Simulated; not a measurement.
Entries from a set of simulations; values are calculated unless marked as measured.

## ScAl (Pm-3m): from the cell to its phonons

It takes space group Pm-3m (No. 221, cubic). The conventional cell has a = 3.344 Å, b = 3.344 Å, c = 3.344 Å, α = 90.00°, β = 90.00°, γ = 90.00°. Sc has 8 Al at 2.90 Å nearest. Nearest to Al lie 8 Sc at 2.90 Å. Farther neighbours are not listed.

```
Sc Al
1.0
     3.34445    0.00000    0.00000
     0.00000    3.34445    0.00000
     0.00000    0.00000    3.34445
Sc Al
1 1
Direct
  0.50000 0.50000 0.50000
  0.00000 0.00000 0.00000
```

| Quantity | Value |
| --- | --- |
| method | DFT PBEsol, scalar-relativistic, plane waves, PAW; PAW set soft_1 |
| program | unnamed code |
| settings of one run | cutoff 420 eV, 12×12×12 k-mesh, 4×4×4 q-mesh, Methfessel-Paxton occupations, smearing width 0.2 eV, PAW set soft 1 |
| cost | 4 runs, 2.6 min in all on 4 threads of Arm Neoverse V2, shared host (the runs of this entry) |
| notes | With no gap, or one that is small against the smearing, the frequencies hang on the k mesh and the smearing, most of all near Kohn anomalies. The PAW files were made for PBE and serve the other functionals too. These are harmonic frequencies at zero temperature: anharmonic shifts, linewidths and thermal expansion are left out. |
| space group after relaxation (within 0.01 Å) | Pm-3m |
| volume per atom | 18.7 Å³ |
| electronic character | no gap on this mesh |
| highest optical mode at the zone centre (no LO-TO term) | 290 cm⁻¹ |
| lowest optical zone-centre mode | 290 cm⁻¹ |
| lowest mode on the q mesh (acoustic modes at Γ apart) | 54.2 cm⁻¹ |
| highest frequency on the path or at a solved wavevector | 348 cm⁻¹ |
| zero-point energy per atom | 40.8 meV |
| heat capacity at 300 K | 22.5 J/(mol atoms K) |
| vibrational entropy at 300 K | 27.2 J/(mol atoms K) |
| Debye temperature (second moment) | 434 K |
| imaginary modes on the 4×4×4 q mesh | none |

The structure is a minimum as far as tested: no mode is imaginary at the 10 irreducible wavevectors of the 4×4×4 mesh, and the softest away from the acoustic zeros lies at 54 cm⁻¹. The optical modes at Γ form one degenerate level at 290 cm⁻¹.

[Logs are printed without paths, hosts, clocks, repeated set-up lines and the standing remarks that a program may print on its own settings, such as how far it seeks lower states.]

[Hosts, paths, dates, database ids (printed as entryN), source tags and the programs' standing remarks are cut or masked in the printed files.]
